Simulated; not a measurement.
# The vacancy V_O (site 1) in Li2Si2O5 (Ccc2) at charge +1, part 2 of 2

One charge state (+1) of a vacancy in Li2Si2O5 (Ccc2), run in a cell of 72 host atoms with 1 O taken out.

Plane-wave PAW DFT, PBEsol; relaxation and single points of a defect supercell at fixed charge in a uniform background.

So far: The structure; Geometry, PBEsol.

## 3. Single point

Level of this step: plane-wave PAW DFT, PBEsol; single point of a charged defect supercell on the structure relaxed with PBEsol.

This run also reports how far each state near the gap is spread, and the spin density at the nuclei.

qp1_M1.point/input.yaml

```yaml
crystal:
  checkpoint: "../qp1_M1.relax.run"
  host: checkpoint
total_charge: 1
basis:
  ecutwfc: 420
  xc_grid: 2
hamiltonian:
  xc: pbesol
kpoints:
  mp_grid: { grid: [1, 1, 1], shift: [0.25, 0.25, 0.25] }
magnetization:
  spin_polarized: true
  initial_magnetization: 1
  spin_locking: { lock_magnetization: hard }
scf:
  occupations: { method: fixed }
  max_iter: 100
output:
  forces: true
  eigenvalues: true
  charged_corrections:
    epsilon: [2.52, 2.54, 2.57]
    static_epsilon: [5.05, 4.97, 5.61]
    defect_position: [0.481821, 0.5, 0.5]
  eigenstates: { localisation: true }
  populations: true
  efg: {}
checkpoint:
  read: "../qp1_M1.relax.run"
  write: "../qp1_M1.point.run"
  compress: false
  write_wavefunctions: false
  write_every: 100000
```

Command:

```sh
dft run input.yaml --threads 4 --pin off --max-ram 6594MiB --backend cpu --events-out ev --progress --plain --runs-dir out
```

Numbers of over 12 decimals in the logs are rounded to 6 here.

What it wrote:

```text
[...]
crystal.checkpoint: the structure is that of <dir>, a `relax` run, at its step 8: its result, under pbesol at a charge of 1 e; 71 atoms read, 0 with a starting moment; crystal.structure_sha256 for this input is
[...]
Crystal: 71 atoms, lattice volume = 818.790 Å³
Basis set: ecut = 420 eV, 15989 PW (Γ), exchange–correlation on 144×160×108 points (8 copies of the dense FFT grid, shifted against one another)
Bands: 244, of which v1, the nominal top of the filled ones, is band 173 counted from 1 (172 counted from 0)
Symmetry: 1 space group operations
[...]
k-points: 1
[...]
Starting moments: Σ|m| = 1 μB on 71 of 71 sites; this step starts from the density that it was given
[...]
SCF iter   1: F=—  HF=-35155.761721 eV  |F-HF|=—  |Δ(HF+E_count)|=         —  Δρ=1.05e-6 (↑1.05e-6 ↓1.01e-6)  dr2=3.85e-8  dr2_m=9.56e-11  M=1.000 μB ∫|m|=1.045 μB  β_m=0.30  ethr=3.54e-11  ⟨swp⟩=3.5  Hψ=1155  notcnv=0
[...]
SCF iter   2: F=-35155.761721 eV  HF=-35155.761721 eV  |F-HF|=3.02e-8  |Δ(HF+E_count)|=   1.64e-8  Δρ=7.23e-7 (↑7.23e-7 ↓7.05e-7)  dr2=2.16e-8  dr2_m=7.96e-11  M=1.000 μB ∫|m|=1.045 μB  ethr=1.12e-11  ⟨swp⟩=2.5  Hψ=838  notcnv=0
SCF 1 converged in 2 iterations: F = -35155.761721 eV  dr2 = 2.16e-8
[...]
SCF converged after 2 iterations
Magnetization: 1.0000 μB (173.0000 up, 172.0000 down)
Absolute magnetization: 1.0484 μB (∫|ρ↑−ρ↓|, with the PAW one-centre terms)
[...]
Per-site moments (μB) at R_I (Å): [(8.648181478796113e-5, 0.802801), (0.000212024, 0.787994), (0.000796405, 0.790815), [... 68 left out ...]
Free energy (F): -35155.761721 eV
[...]
Internal energy: -35155.761721 eV  (E = F + TS)
E sigma→0 (E₀):  -35155.761721 eV
Fermi energy:    2.994234 (↑ 2.994234, ↓ 2.526408) eV
[...]
--- Forces (eV/Å), atoms counted from 1 ---
  atom   1  Li     0.00233944    -0.01327503     0.00898193
  atom   2  Li     0.00846021     0.01426480    -0.00024245
  [... 3 atoms left out ...]
  atom   6  Si    -0.00615673    -0.00285800    -0.00701851
  [... 9 atoms left out ...]
  atom  16  O      0.00386442     0.00301001    -0.00137076
  [... 6 atoms left out ...]
  atom  23  Si     0.00682509     0.00658618    -0.00848493
  [... 8 atoms left out ...]
  atom  32  O     -0.00392080    -0.00480836     0.00208474
  [... 12 atoms left out ...]
  atom  45  O      0.00118971     0.00240726    -0.00307302
  [... 3 atoms left out ...]
  atom  49  O      0.00045109     0.00033778    -0.00122072
  [... 1 atom left out ...]
  atom  51  O      0.00111284     0.00248253     0.00415069
  [... 16 atoms left out ...]
  atom  68  O     -0.00407287    -0.00181525     0.00358756
  [... 1 atom left out ...]
  atom  70  O     -0.00076942     0.00049992     0.00241787
  atom  71  O      0.00281895    -0.00106415     0.00585965
  max |Σ_I F_I| component: 1.27e-4 eV/Å
--- PAW observables at the nuclei: V_zz in 10²¹ V/m², potentials from the cell's mean, atoms counted from 1 ---
  [... 10 lines on atoms farther from the defect left out ...]
  atom   6  Si V_zz =    +5.773005   η = 0.7808   by run symmetry: allowed
            electrostatic potential = -1354.084510 V   contact ρ = 12755.872745 e/Å³   contact ρ_s (e/Å³): all electrons +1.587473, valence +1.598140
  [... 18 lines on atoms farther from the defect left out ...]
  atom  16  O  V_zz =    +7.993423   η = 0.4069   by run symmetry: allowed
[...]
atom  23  Si V_zz =    +5.780062   η = 0.7774   by run symmetry: allowed
[...]
atom  32  O  V_zz =    +7.985036   η = 0.4058   by run symmetry: allowed
[...]
atom  45  O  V_zz =    +5.876026   η = 0.3842   by run symmetry: allowed
[...]
atom  49  O  V_zz =    +8.078366   η = 0.5281   by run symmetry: allowed
[...]
atom  51  O  V_zz =    +7.752814   η = 0.6628   by run symmetry: allowed
[...]
atom  68  O  V_zz =    +7.748615   η = 0.6643   by run symmetry: allowed
[...]
atom  70  O  V_zz =    +8.083154   η = 0.5270   by run symmetry: allowed
[...]
atom  71  O  V_zz =    +5.880500   η = 0.3829   by run symmetry: allowed
[...]
F Makov-Payne    = n/a  (the rows are of the electrons' constant alone; dft place-levels tells what screens the charge)
[...]
--- Band table (eV) ---
[...]
--- Löwdin populations: 71 sites ---
  site symbol       q [e]    m [muB]
     0     Li      2.2175    -0.0000
     1     Li      2.2182     0.0049
  [... 3 atoms left out ...]
     5     Si      2.5533     0.2545
  [... 9 atoms left out ...]
    15      O      6.7662     0.0472
  [... 6 atoms left out ...]
    22     Si      2.5532     0.2548
  [... 8 atoms left out ...]
    31      O      6.7661     0.0471
  [... 12 atoms left out ...]
    44      O      6.8880     0.0872
  [... 3 atoms left out ...]
    48      O      6.7615     0.0432
  [... 1 atom left out ...]
    50      O      6.8025     0.0003
  [... 16 atoms left out ...]
    67      O      6.8025     0.0003
  [... 1 atom left out ...]
    69      O      6.7614     0.0432
    70      O      6.8883     0.0871
  spilling = 0.012484 (of n_electrons = 345.000000)
```

Run time: 23 s. Hardware: 4 threads of Arm Neoverse V2, shared host; peak memory 2.1 GiB.

From eigenstates.tsv, first k-point; energies on the run's zero. The participation number counts the atoms that a state is spread over, of 71; bands count from 0.

```csv
spin,band,energy (eV),occupation,participation,largest share on,share
down,166,2.386,1.00,21.7,O12,0.11
down,167,2.428,1.00,23.2,O10,0.09
down,168,2.440,1.00,20.2,O65,0.10
down,169,2.451,1.00,18.4,O35,0.13
down,170,2.503,1.00,19.0,O53,0.11
down,171,2.526,1.00,11.1,O28,0.20
down,172,4.032,0.00,6.1,Si6,0.26
down,173,8.065,0.00,12.8,Si23,0.18
down,174,8.653,0.00,41.6,Si23,0.07
down,175,8.831,0.00,48.3,Si6,0.06
down,176,9.232,0.00,26.9,Si23,0.10
up,167,2.424,1.00,22.8,O62,0.09
up,168,2.437,1.00,20.0,O44,0.11
up,169,2.448,1.00,18.3,O35,0.13
up,170,2.500,1.00,19.0,O53,0.11
up,171,2.524,1.00,10.8,O28,0.20
up,172,2.994,1.00,8.1,Si6,0.21
up,173,7.529,0.00,6.5,Si23,0.26
up,174,8.521,0.00,47.7,Si23,0.05
up,175,8.710,0.00,43.0,Si6,0.07
up,176,8.995,0.00,19.3,Si23,0.14
up,177,9.282,0.00,18.2,Si6,0.14
```

Under PBEsol at one point at (¼, ¼, ¼), the highest filled state is spin up, spread over 8 of 71 atoms, and the lowest empty one, 1.04 eV above it, is spin down, spread over 6 of 71 atoms.

Valence electrons by atom (Löwdin), nearest atoms first, with the excess over far atoms of the same element, which can also hold differences between inequivalent host sites (the log counts sites from 0):

```csv
atom,distance from the centre (Å),electrons,excess
Si23,1.54,2.553,0.227
Si6,1.55,2.553,0.227
O70,2.47,6.761,-0.117
O49,2.47,6.762,-0.117
O71,2.47,6.888,0.010
O45,2.48,6.888,0.010
O32,2.60,6.766,-0.112
O16,2.61,6.766,-0.112
```

The largest moments in the atoms' spheres: O45 0.06, O71 0.06, O16 0.04, O32 0.04, O49 0.04, O70 0.04 μB.

Contact couplings A = (2/3) μ0 ge μB gN μN ρs / (2S h), for each element's most abundant magnetic isotope:

```csv
atom,isotope,distance from the centre (Å),contact spin density (e/Å³),A (MHz)
Si23,29Si,1.54,1.59,-209.1
Si6,29Si,1.55,1.59,-209.1
O32,17O,2.60,0.306,-27.4
O16,17O,2.61,0.302,-27.1
O49,17O,2.47,0.217,-19.5
O70,17O,2.47,0.216,-19.4
O45,17O,2.48,0.199,-17.9
O71,17O,2.47,0.198,-17.8
Si60,29Si,3.48,-0.0137,1.8
Si43,29Si,3.48,-0.0135,1.8
```

From the caveats of place-levels on the PBEsol run of this state at one point at (¼, ¼, ¼), each cut to its opening words:

- charge +1 (1 μB): how wide its charge is, is not read beside other atoms or cores, and a band state would take no correction
- charge +1 (1 μB): flagged: stability check not made

## 4. Results

```
charge                                                                 : +1
total moment                                                           : 1.00 μB, locked in the input
energy gained in the first finished relaxation of this state as set up : 1.19 eV, from the randomly displaced start
largest displacement from the ideal sites                              : 0.26 Å
atoms nearest to the centre                                            : Si 1.54, Si 1.55, O 2.47, O 2.47, O 2.47, O 2.48 Å
highest filled state at the first k-point                              : spin up, spread over 8 of 71 atoms
lowest empty state at the first k-point                                : 1.04 eV above it, spin down, spread over 6 of 71 atoms
largest contact hyperfine coupling                                     : -209 MHz (29Si, Si23)
```

What this shows: At charge +1 the cell relaxes by 1.19 eV from its start (a figure that depends in part on that start) in its first finished relaxation; after the last one (PBEsol) atoms stand up to 0.26 Å from the ideal sites; at the first k-point the highest filled state is spread over 8 of 71 atoms and the lowest empty one lies 1.04 eV above it. place-levels (PBEsol) holds charge +1 at 1 μB, and puts (+2/+1) at 0.69 eV (no change of the lowest state) and (+1/0) at 0.39 eV (no change of the lowest state) above the valence top, with a gap of 5.21 eV. The energy fell by 1.185 eV from the randomly displaced start; against the sites as typed, O45 ends farthest off, by 0.26 Å, once the mean shift is taken out. Limits: one k-point off the zone centre stands for the whole zone; the images are only 7.9 Å apart; PBEsol makes the gap too small and tends to spread out bound carriers.

[Logs are printed without paths, hosts, clocks, repeated set-up lines and the standing remarks that a program may print on its own settings, such as how far it seeks lower states.]

[Hosts, paths, dates, database ids (printed as entryN), source tags and the programs' standing remarks are cut or masked in the printed files.]

[A defect's name tells the site on which it was built; relaxed atoms can leave that site.]

[For some hosts the program warned that the k-mesh of the response run may be too coarse for force constants and the static dielectric constant; such warnings are not shown here.]
